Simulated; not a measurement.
# MgO (Periclase, Fm-3m) under uniaxial strain along [110]

Wanted: the shifts of the zone-centre modes of MgO (Periclase, Fm-3m) with strain.

Calculated with an electronic-structure code; DFT LDA, scalar-relativistic, plane waves, PAW; PAW set soft_1.

Most raw output is cut from this account.

The database entry behind the starting cell differs from later determinations by our own check (about 0.1 % long), so it need not match the best structure at ambient conditions.

## 1. The structure

It takes space group Fm-3m (No. 225, cubic). Conventional cell: a = 4.217 Å, b = 4.217 Å, c = 4.217 Å, α = 90.00°, β = 90.00°, γ = 90.00°. Nearest to O lie 6 Mg at 2.11 Å. Nearest to Mg lie 6 O at 2.11 Å. Farther neighbours and most contacts between anions are not listed.

Coordinates:

```cif
data_structure
_symmetry_space_group_name_H-M 'Fm-3m'
_symmetry_Int_Tables_number 225
_cell_length_a 4.2170
_cell_length_b 4.2170
_cell_length_c 4.2170
_cell_angle_alpha 90.000
_cell_angle_beta 90.000
_cell_angle_gamma 90.000
_cell_volume 74.99
loop_
_atom_site_label
_atom_site_type_symbol
_atom_site_symmetry_multiplicity
_atom_site_Wyckoff_symbol
_atom_site_fract_x
_atom_site_fract_y
_atom_site_fract_z
_atom_site_occupancy
O1 O 4 b 0.50000 0.00000 0.00000 1
Mg1 Mg 4 a 0.00000 0.00000 0.00000 1
```

## 2. Relaxation

The cell and atoms are relaxed, since residual forces and stress would shift the frequencies.

Input file input.yaml:

```yaml
crystal:
  lattice:
    - [0.0, 2.1085, 2.1085]
    - [2.1085, 0.0, 2.1085]
    - [2.1085, 2.1085, 0.0]
  atoms:
    - { symbol: O, position: [0.5, 0.5, 0.5] }
    - { symbol: Mg, position: [0.0, 0.0, 0.0] }
kpoints:
  mp_grid: { grid: [10, 10, 10] }
hamiltonian:
  xc: lda
  pseudopotentials: { kind: paw, paw: { folder: soft_1 }, xc_functional: pbe }
scf:
  occupations: { method: gaussian, width: 0.02 }
output:
  forces: true
  stress: true
  eigenvalues: true
  write_density: true
  write_potential: true
  elf: true
  volumetric_format: npy
relax:
  adjacent_minimum: "off"
  f_tol: 0.005
  max_steps: 80
  cell: { stress_tol: 0.05 }
```

Started as:

```sh
> dft run input.yaml --threads 4 --pin off --max-ram 10240MiB --backend cpu --events-out ev --progress --plain --runs-dir out
```

Elapsed: 1.9 s, on 4 threads of Arm Neoverse V2, shared host; peak memory 0.27 GiB; 5.7 s of CPU time.

The steps of the relaxation:

```tsv
step	energy less that of the first step (eV)	largest force component (eV/Å)	pressure (GPa)	volume (Å³)
1	0.0000	0.0000	-6.40	18.75
2	-0.0111	0.0000	-3.72	18.43
3	-0.0173	0.0000	0.22	18.00
4	-0.0173	0.0000	-0.01	18.03
5*	-0.0153	0.0000	-0.21	18.03
6	-0.0154	0.0000	0.00	18.01
7*	-0.0152	0.0000	-0.01	18.01
```

Relaxation steps marked * repeat the geometry before them on a plane-wave basis chosen anew for their cell, so energy and pressure can jump there.

The run keeps the 48 symmetry operations that it works with, so distortions that break them were not tested.

```tsv
conventional cell, symmetrised	before	after	change
a (Å)	4.217	4.161	-1.3 %
b (Å)	4.217	4.161	-1.3 %
c (Å)	4.217	4.161	-1.3 %
volume (Å³/atom)	9.37	9.00	-4.0 %
```

The relaxed structure:

```xyz
2
Lattice="0.0000 2.0803 2.0803 2.0803 0.0000 2.0803 2.0803 2.0803 0.0000" Properties=species:S:1:pos:R:3 pbc="T T T"
O     2.0803    2.0803    2.0803
Mg    0.0000    0.0000    0.0000
```

This step gave:

* pressure: -0.007198 GPa
* gap on the k-mesh: 5.029 eV
* volume per atom: 9.003 Å³

ELF in the ac plane of the conventional cell at fractional y = 0.000, with atoms of O and Mg within 0.2 Å of it. It is the smooth field of the valence electrons, not physical close to the nuclei.

Values, 14 rows by 14 columns, each cell a mean:
```
0.22 0.30 0.16 0.24 0.69 0.79 0.64 0.55 0.74 0.79 0.49 0.13 0.25 0.25
0.27 0.20 0.07 0.20 0.57 0.77 0.79 0.79 0.80 0.72 0.39 0.09 0.13 0.25
0.14 0.11 0.09 0.13 0.34 0.57 0.69 0.70 0.65 0.47 0.21 0.08 0.09 0.13
0.52 0.47 0.33 0.16 0.13 0.20 0.24 0.25 0.23 0.15 0.11 0.21 0.39 0.49
0.79 0.76 0.62 0.33 0.09 0.07 0.16 0.19 0.13 0.06 0.15 0.47 0.72 0.79
0.69 0.77 0.76 0.47 0.11 0.20 0.30 0.28 0.27 0.13 0.23 0.65 0.80 0.74
0.40 0.69 0.79 0.52 0.14 0.27 0.22 0.14 0.28 0.19 0.25 0.70 0.79 0.55
0.55 0.74 0.79 0.49 0.13 0.25 0.25 0.22 0.30 0.16 0.24 0.69 0.79 0.64
0.79 0.80 0.72 0.39 0.09 0.13 0.25 0.27 0.20 0.07 0.20 0.57 0.77 0.79
0.70 0.65 0.47 0.21 0.08 0.09 0.13 0.14 0.11 0.09 0.13 0.34 0.57 0.69
0.25 0.23 0.15 0.11 0.21 0.39 0.49 0.52 0.47 0.33 0.16 0.13 0.20 0.24
0.19 0.13 0.06 0.15 0.47 0.72 0.79 0.79 0.76 0.62 0.33 0.09 0.07 0.16
0.28 0.27 0.13 0.23 0.65 0.80 0.74 0.69 0.77 0.76 0.47 0.11 0.20 0.30
0.14 0.28 0.19 0.25 0.70 0.79 0.55 0.40 0.69 0.79 0.52 0.14 0.27 0.22
```
Columns run along a (4.2 Å), rows up along c (4.2 Å), edges of the conventional cell, whose origin can differ from the input's. Atoms in or near the plane, at fractional coordinates: O at (0.50, 0.00), O at (0.00, 0.50), Mg at (0.00, 0.00), Mg at (0.50, 0.50).

Electrostatic potential energy in the ac plane of the conventional cell at fractional y = 0.000, with atoms of O and Mg within 0.2 Å of it. With pseudopotentials it is smooth inside the atoms' cores, unlike the true potential.

Values in eV, 14 rows by 14 columns, each cell a mean:
```
-75 -55 -15   5   7 -13 -29 -34 -24  -2   8  -1 -33 -69
-40 -23  -1   8  10   3 -13 -18  -6   8  10   5 -10 -33
 -3   2   7  10  11  10   7   6   9  11  11   9   5  -1
  8   9  10  11  10   8   5   5   7   9  11  11  10   8
 -5   3  10  10   7  -1 -15 -20  -9   3   9  11   8  -2
-27 -18   3   9   2 -23 -55 -64 -42  -9   7   9  -6 -24
-41 -27  -5   8  -3 -40 -75 -76 -64 -20   5   6 -18 -34
-34 -24  -2   8  -1 -33 -69 -75 -55 -15   5   7 -13 -29
-18  -6   8  10   5 -10 -33 -40 -23  -1   8  10   3 -13
  6   9  11  11   9   5  -1  -3   2   7  10  11  10   7
  5   7   9  11  11  10   8   8   9  10  11  10   8   5
-20  -9   3   9  11   8  -2  -5   3  10  10   7  -1 -15
-64 -42  -9   7   9  -6 -24 -27 -18   3   9   2 -23 -55
-76 -64 -20   5   6 -18 -34 -41 -27  -5   8  -3 -40 -75
```
Columns run along a (4.2 Å; values clipped at the 3rd and 97th percentile), rows up along c (4.2 Å), edges of the conventional cell, whose origin can differ from the input's. Atoms in or near the plane, at fractional coordinates: O at (0.50, 0.00), O at (0.00, 0.50), Mg at (0.00, 0.00), Mg at (0.50, 0.50).

Valence density in the ac plane of the conventional cell at fractional y = 0.000, with atoms of O and Mg within 0.2 Å of it. It is the smooth field of the valence electrons, not physical close to the nuclei.

Ten steps, logarithmic in the rise over the least value, from '0' (0 e/Å³) to '9' (26 e/Å³), each cell a mean:
```
97312467531158
64001345421025
10000122210001
11000011000011
43100033200123
65310478620245
76411699831257
75311589731246
54210256400134
22100011000012
10000111100001
32001234310003
86202456531047
98312577641169
```
Columns run along a (4.2 Å), rows up along c (4.2 Å), edges of the conventional cell, whose origin can differ from the input's. Atoms in or near the plane, at fractional coordinates: O at (0.50, 0.00), O at (0.00, 0.50), Mg at (0.00, 0.00), Mg at (0.50, 0.50).

In this step the volume went from 9.37 to 9.00 Å³/atom.

## 3. Tight relaxation

Phonons need small forces and stress, so the relaxation is finished with tight tolerances on 12×12×12 k points.

Input file input.yaml:

```yaml
crystal:
  lattice:
    - [0.0, 2.0803230023, 2.0803230023]
    - [2.0803230023, 0.0, 2.0803230023]
    - [2.0803230023, 2.0803230023, 0.0]
  atoms:
    - { symbol: O, position: [0.5, 0.5, 0.5] }
    - { symbol: Mg, position: [0.0, 0.0, 0.0] }
kpoints:
  mp_grid: { grid: [12, 12, 12] }
hamiltonian:
  xc: lda
  pseudopotentials: { kind: paw, paw: { folder: soft_1 }, xc_functional: pbe }
scf:
  occupations: { method: fixed }
output:
  forces: true
  stress: true
  eigenvalues: true
relax:
  adjacent_minimum: "off"
  f_tol: 0.001
  max_steps: 60
  cell: { stress_tol: 0.01 }
```

Wall time 0.71 s (4 threads); peak memory 0.25 GiB; 2.2 s of CPU time.

Little changed from the start: no atom moved by 0.005 Å and no cell edge by 0.1 %.

This step gave:

| Property | Result |
| --- | --- |
| pressure | -0.009545 GPa |

The forces vanish by symmetry and the pressure is -0.010 GPa, within the tolerances set. The cell now holds 9.00 Å³/atom.

## 4. Modes at rest

The modes at rest are the reference of the series, and the response to a field gives the dielectric tensor and the Born charges.

input.yaml, as its differences from that of step 3:

```diff
@@ -16,9 +16,6 @@
 output:
-  forces: true
-  stress: true
   eigenvalues: true
-relax:
-  adjacent_minimum: "off"
-  f_tol: 0.001
-  max_steps: 60
-  cell: { stress_tol: 0.01 }
+phonons:
+  method: dfpt
+  dielectric: true
+  rigid_motions: translations
```

The job ended after 3.5 s (4 threads; peak memory 0.37 GiB; 12 s of CPU time).

This step gave:

```
sum-rule residual before enforcement                    : 2.35e-4 eV/Å²
miss of the charge sum rule                             : 1.16e-5 e
point group                                             : m-3m
highest optical mode at the zone centre (no LO-TO term) : 407.1 cm⁻¹
lowest optical zone-centre mode                         : 407.1 cm⁻¹
mean high-frequency dielectric constant                 : 3.183
largest Born charge (third of the trace)                : -1.968 e
mean static dielectric constant                         : 9.804
top of the zone-centre spectrum with the field          : 714.4 cm⁻¹
```

Without the LO-TO term. Patterns of degenerate modes are one choice out of their space. Modes at Γ, with each element's share of the kinetic energy:

```tsv
mode	frequency (cm⁻¹)	symmetry	O %	Mg %
1	0.0	acoustic	40	60
2	0.0	acoustic	40	60
3	0.0	acoustic	40	60
4	407.1	T1u	60	40
5	407.1	T1u	60	40
6	407.1	T1u	60	40
```

Displacements in mode 6 (407.1 cm⁻¹), the largest set to 1:
```
O1   0.00  0.00  1.00
Mg2  0.00  0.00 -0.66
```

Optical modes at the zone centre, without and with the macroscopic field of the longitudinal modes; each column is sorted by frequency, so a row need not hold one and the same mode. Modes with and without the field, by row:

```tsv
rank among optical modes	no field (cm⁻¹)	q along (1, 0, 0) (cm⁻¹)
1	407.1	407.1
2	407.1	407.1
3	407.1	714.4
```

Born charge (rows field, columns displacement) (e), principal values of the symmetric part by kind of site:

```tsv
atom	atoms with these values	low	middle	high	mean
O1	1	-1.97	-1.97	-1.97	-1.97
Mg2	1	1.97	1.97	1.97	1.97
```

In full for O1:

```
-1.97  0.00  0.00
 0.00 -1.97  0.00
 0.00  0.00 -1.97
```

High-frequency dielectric tensor:

```
3.18 0.00 0.00
0.00 3.18 0.00
0.00 0.00 3.18
```

Static dielectric tensor (ions relaxed, fixed cell):

```
9.80 0.00 0.00
0.00 9.80 0.00
0.00 0.00 9.80
```

Transverse modes. Infrared lines, with heights relative to the strongest:

```tsv
position (cm⁻¹)	label	relative intensity
407	T1u	100
```

Before it was imposed, the acoustic sum rule was missed by 2.3e-4 eV/Å² and the charge sum rule by 1.2e-5 e. Small misses are needed for a sound result but don't prove that mesh and cutoff are converged. The lowest optical mode is real, 407 cm⁻¹.

## 5. Relaxation of a member: uniaxial strain of +4 % along [110]

The cell takes a uniaxial strain of +4 % along [110]. The strained length and the angles are held, while the rest of the cell and the atoms relax.

input.yaml, the sections that differ from step 4:

```yaml
crystal:
  lattice:
    - [0.0435972049, 2.1199387175, 2.0630500284]
    - [2.1199387175, 0.0435972049, 2.0630500284]
    - [2.1635359223, 2.1635359223, -1.0e-10]
  atoms:
    - { symbol: O, position: [0.5, 0.5, 0.5] }
    - { symbol: Mg, position: [0.0, 0.0, 0.0] }
  conventional_axes: [[0, 0, 1], [1, -1, 0], [1, 1, -1]]
output:
  forces: true
  stress: true
  eigenvalues: true
relax:
  adjacent_minimum: "off"
  f_tol: 0.001
  max_steps: 60
  cell: { stress_tol: 0.01, fix: [a, angles] }
# kpoints, hamiltonian, scf: as in step 4
# phonons: removed
```

It took 5.9 s on 4 threads; peak memory 0.34 GiB; 22 s of CPU time.

Step by step:

```tsv
step	energy less that of the first step (eV)	largest force component (eV/Å)	pressure (GPa)	volume (Å³)
1	0.0000	0.0000	-4.44	18.54
2	-0.0002	0.0000	-4.22	18.51
3	-0.0004	0.0000	-3.89	18.48
4	-0.0004	0.0000	-3.90	18.48
5*	-0.0002	0.0000	-3.92	18.48
6	-0.0002	0.0000	-3.90	18.48
7*	-0.0002	0.0000	-3.90	18.48
```

Relaxation steps marked * repeat the geometry before them on a plane-wave basis chosen anew for their cell, so energy and pressure can jump there.

Forces are held to the 8 operations that the run works with; a distortion that breaks them can't arise in this run.

```tsv
conventional cell, symmetrised	before	after	change
a (Å)	2.936	2.935	-0.0 %
b (Å)	3.060	3.060	-0.0 %
c (Å)	4.126	4.114	-0.3 %
volume (Å³/atom)	9.27	9.24	-0.3 %
```

Final coordinates:

```xyz
2
Lattice="0.0439 2.1196 2.0572 2.1196 0.0439 2.0572 2.1635 2.1635 0.0000" Properties=species:S:1:pos:R:3 pbc="T T T"
O     2.1635    2.1635    2.0572
Mg    0.0000    0.0000    0.0000
```

This step gave:

| Quantity | Value |
| --- | --- |
| pressure | -3.901 GPa |
| gap on the k-mesh | 4.568 eV |
| volume per atom | 9.238 Å³ |

The forces vanish by symmetry.

## 6. Zone-centre modes of the member: uniaxial strain of +4 % along [110]

The zone-centre modes follow for uniaxial strain of +4 % along [110].

input.yaml, the sections that differ from step 5:

```yaml
crystal:
  lattice:
    - [0.0439456504, 2.119590272, 2.0571980561]
    - [2.119590272, 0.0439456504, 2.0571980561]
    - [2.1635359223, 2.1635359223, -1.0e-10]
  atoms:
    - { symbol: O, position: [0.5, 0.5, 0.5] }
    - { symbol: Mg, position: [0.0, 0.0, 0.0] }
output:
  eigenvalues: true
phonons:
  method: dfpt
# kpoints, hamiltonian, scf: as in step 5
# relax: removed
```

The job ended after 8.3 s (4 threads; peak memory 0.52 GiB; 30 s of CPU time).

Numbers from this step:

| Item | Value |
| --- | --- |
| sum-rule residual before enforcement | 1.42e-4 eV/Å² |
| point group | mmm |
| highest optical mode at the zone centre (no LO-TO term) | 450.6 cm⁻¹ |
| lowest optical zone-centre mode | 345.7 cm⁻¹ |

Without the LO-TO term. Patterns of degenerate modes are one choice out of their space. The modes at Γ (shares of kinetic energy by element, %):

```tsv
mode	frequency (cm⁻¹)	symmetry	O %	Mg %
1	0.0	acoustic	40	60
2	0.0	acoustic	40	60
3	0.0	acoustic	40	60
4	345.7	B3u	60	40
5	346.6	B2u	60	40
6	450.6	B1u	60	40
```

Displacements in mode 4 (345.7 cm⁻¹), the largest set to 1:
```
O1  -1.00  1.00  0.00
Mg2  0.66 -0.66  0.00
```

Displacements in mode 6 (450.6 cm⁻¹), the largest set to 1:
```
O1   0.00  0.00  1.00
Mg2  0.00  0.00 -0.66
```

Without the LO-TO term the lowest optical mode is real, 346 cm⁻¹, and the highest lies at 450.6 cm⁻¹.

For the highest optical mode at the zone centre (no LO-TO term), step 4 gave 407 cm⁻¹; this run, with strain 4 %, gives 451 cm⁻¹ (+11 %).

(Part 1 of 2 ends here.)

[Logs are printed without paths, hosts, clocks, repeated set-up lines and the standing remarks that a program may print on its own settings, such as how far it seeks lower states.]

[Hosts, paths, dates, database ids (printed as entryN), source tags and the programs' standing remarks are cut or masked in the printed files.]
